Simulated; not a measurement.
# Angle-resolved view of bilayer T-MnO2, part 4 of 4

How far below the vacuum do the levels of bilayer T-MnO2 lie, and where along the normal do they sit?

DFT, r2SCAN+U, plane-wave PAW, default files, scalar-relativistic.

So far. Step 2 (The crystal that the slab is cut from): This run is spin-polarised, with a net moment of 3.00 μB a cell.

### 4. Bands by layer (continued)

Regions along c: top from 12.4 to 18.0 Å, middle from 9.1 to 12.4 Å.

States with weight above 0.08 nearest the zero at K of the zone, within the window kept, -6.8 to 5.2 eV (levels that the program groups as degenerate share a row):

| E (eV) | weight, total | weight, top | weight, middle | spin |
| --- | --- | --- | --- | --- |
| -2.26 | 1.00 | 0.30 | 0.40 | down |
| -2.23 | 1.00 | 0.30 | 0.40 | up |
| -2.13 | 2.00 | 0.69 | 0.62 | down |
| -2.09 | 1.00 | 0.27 | 0.45 | down |
| -2.06 | 1.00 | 0.27 | 0.45 | up |
| -2.03 | 2.00 | 0.70 | 0.59 | down |
| -1.14 | 2.00 | 0.78 | 0.43 | up |
| -1.03 | 2.00 | 0.79 | 0.42 | up |
| 2.74 | 2.00 | 0.82 | 0.35 | up |
| 2.91 | 2.00 | 0.80 | 0.39 | up |

States with weight above 0.08 nearest the zero at Γ of the zone, within the window kept, -6.8 to 5.2 eV (levels that the program groups as degenerate share a row):

| E (eV) | weight, total | weight, top | weight, middle | spin |
| --- | --- | --- | --- | --- |
| -1.42 | 1.00 | 0.28 | 0.43 | up |
| -1.39 | 1.00 | 0.35 | 0.30 | down |
| -0.80 | 2.00 | 0.57 | 0.85 | down |
| -0.77 | 2.00 | 0.57 | 0.85 | down |
| -0.77 | 1.00 | 0.43 | 0.13 | up |
| -0.67 | 1.00 | 0.31 | 0.37 | down |
| -0.65 | 2.00 | 0.57 | 0.85 | up |
| -0.62 | 2.00 | 0.57 | 0.85 | up |
| -0.53 | 1.00 | 0.43 | 0.14 | up |
| -0.20 | 1.00 | 0.27 | 0.46 | up |

The largest force component on a free atom is 0.021 eV/Å, so the atoms are at rest for these settings too.

### 5. Core holes

System of this step: MnO2. The cell holds 24 atoms: 16 O and 8 Mn. Its edges and angles: a = 5.730 Å, b = 5.730 Å, c = 21.500 Å, α = 90.0°, β = 90.0°, γ = 120.0°. It derives from MnO2. How the cell was made: sheets cut from a layered crystal; 2 sheets. Regions: L1, 4 atoms (4 O); L2, 4 atoms (4 Mn); L3, 4 atoms (4 O); mid, 4 atoms (4 O); rest, 8 atoms (4 Mn and 4 O). Vacuum lies along c.

Core levels are what XPS measures. Each chosen atom gets a core hole in a self-consistent pass of its own, in a cell repeated 2×2×1 to part the hole from its images.

The input, input.yaml:

```yaml
crystal:
  lattice:
    - [5.72983221, 0.0, 0.0]
    - [-2.864916105, 4.9621802533, 0.0]
    - [0.0, 0.0, 21.4998326192]
  atoms:
    - { symbol: O, position: [0.1666666667, 0.3333333333, 0.6494734652] }
    - { symbol: O, position: [0.1666666667, 0.8333333333, 0.6494734652] }
    - { symbol: O, position: [0.6666666667, 0.3333333333, 0.6494734652] }
    - { symbol: O, position: [0.6666666667, 0.8333333333, 0.6494734652] }
    - { symbol: Mn, position: [0.0, 0.0, 0.6053971747], spin: 4.0 }
    - { symbol: Mn, position: [0.0, 0.5, 0.6053971747], spin: 4.0 }
    - { symbol: Mn, position: [0.5, 0.0, 0.6053971747], spin: 4.0 }
    - { symbol: Mn, position: [0.5, 0.5, 0.6053971747], spin: 4.0 }
    - { symbol: O, position: [0.3333333333, 0.1666666667, 0.561371124] }
    - { symbol: O, position: [0.3333333333, 0.6666666667, 0.561371124] }
    - { symbol: O, position: [0.8333333333, 0.1666666667, 0.561371124] }
    - { symbol: O, position: [0.8333333333, 0.6666666667, 0.561371124] }
    - { symbol: O, position: [0.1666666667, 0.3333333333, 0.438628876] }
    - { symbol: O, position: [0.1666666667, 0.8333333333, 0.438628876] }
    - { symbol: O, position: [0.6666666667, 0.3333333333, 0.438628876] }
    - { symbol: O, position: [0.6666666667, 0.8333333333, 0.438628876] }
    - { symbol: Mn, position: [0.0, 0.0, 0.3946028253], spin: 4.0 }
    - { symbol: Mn, position: [0.0, 0.5, 0.3946028253], spin: 4.0 }
    - { symbol: Mn, position: [0.5, 0.0, 0.3946028253], spin: 4.0 }
    - { symbol: Mn, position: [0.5, 0.5, 0.3946028253], spin: 4.0 }
    - { symbol: O, position: [0.3333333333, 0.1666666667, 0.3505265348] }
    - { symbol: O, position: [0.3333333333, 0.6666666667, 0.3505265348] }
    - { symbol: O, position: [0.8333333333, 0.1666666667, 0.3505265348] }
    - { symbol: O, position: [0.8333333333, 0.6666666667, 0.3505265348] }
magnetization:
  spin_polarized: true
kpoints:
  mp_grid: { grid: [6, 6, 1] }
scf:
  occupations: { method: fermi_dirac, width: 0.02 }
  n_extra_bands: 8
hamiltonian:
  xc: r2scan
  pseudopotentials: { kind: paw }
  hubbard: [{ species: Mn, l: d, u_eff: 1.9 }]
output:
  forces: true
  write_potential: true
  volumetric_format: []
  core_levels: { shells: { O: "1s", Mn: "2p" }, counted_from: conduction_bottom }
```

Command:

```console
dft run input.yaml --threads 4 --pin off --max-ram 8192MiB --backend cpu --events-out ev --progress --plain --runs-dir out
```

Numbers of over 12 decimals in the logs are rounded to 6 here.

What it wrote:

```text
Error: inconsistent input (scf.n_extra_bands): n_bands = 116 cannot host the net starting moment |Σ_I m_I| = 32.0000 μB: with N_el = 216 the majority spin channel must hold (N_el + |M|)/2 = 124.0000 electrons at no more than one per band — at least 124 bands (116 bands cap the reachable moment at 2·n_bands − N_el = 16.0000 μB); raise scf.n_extra_bands until at least 124 bands are solved (omitted, it auto-derives to 149) or lower the seeds (crystal.atoms[].spin / magnetization.per_species / magnetization.initial_magnetization)
```

The job ended after 0.12 s (4 threads of Arm Neoverse V2, shared host; peak memory 0.083 GiB).

The run ended with an error.

The program's message: “Error: inconsistent input (scf.n_extra_bands): n_bands = 116 cannot host the net starting moment |Σ_I m_I| = 32.0000 μB: with N_el = 216 the majority spin channel must hold (N_el + |M|)/2 = 124.0000 e …”

### 6. Outcome

```
ionisation potential          : 8.60 eV
electron affinity (Kohn–Sham) : 6.28 eV
```

What this shows: The valence top of bilayer T-MnO2 lies 8.60 eV below the vacuum and the lowest empty level 6.28 eV. At 21.2 eV the valence spectrum has its highest listed peaks within 10.8 eV at 0.8 eV (O 2p), 2.3 eV (O 2p) and 4.2 eV (O 2p). At 1486.7 eV the valence spectrum has its highest listed peaks within 13 eV at 1.3 eV (mixed, Mn 3d leading), 2.3 eV (Mn 3d) and 4.1 eV (Mn 3d), and the deeper O 2s line at 18.0 eV is higher still. The shell named is the one with most of the intensity, cross sections included, not always the one with most states there. In the main run, from 1486.7 eV towards hard X-rays the O 2s share grows by 15 points, as its cross section falls more slowly with photon energy than those of the shells it gains on. The state is magnetic, reached from one typed start. The structure comes from a computed Materials Project entry, not from a measurement. Where the k-mesh misses a band edge that the path finds, ionisation potential and affinity are moved to the path's edges (step: bands). The metal moments are parallel here, while many such compounds order antiferromagnetically, which changes gaps and band edges. The affinity uses the Kohn–Sham gap, which is too small, so the true affinity is lower and the true ionisation potential usually higher.

[Logs are printed without paths, hosts, clocks, repeated set-up lines and the standing remarks that a program may print on its own settings, such as how far it seeks lower states.]

[Hosts, paths, dates, database ids (printed as entryN), source tags and the programs' standing remarks are cut or masked in the printed files.]

[Maps of the electrostatic potential energy from the program leave out the sawtooth potential of an applied field or a dipole correction, so their vacuum need not be flat; work functions include it.]
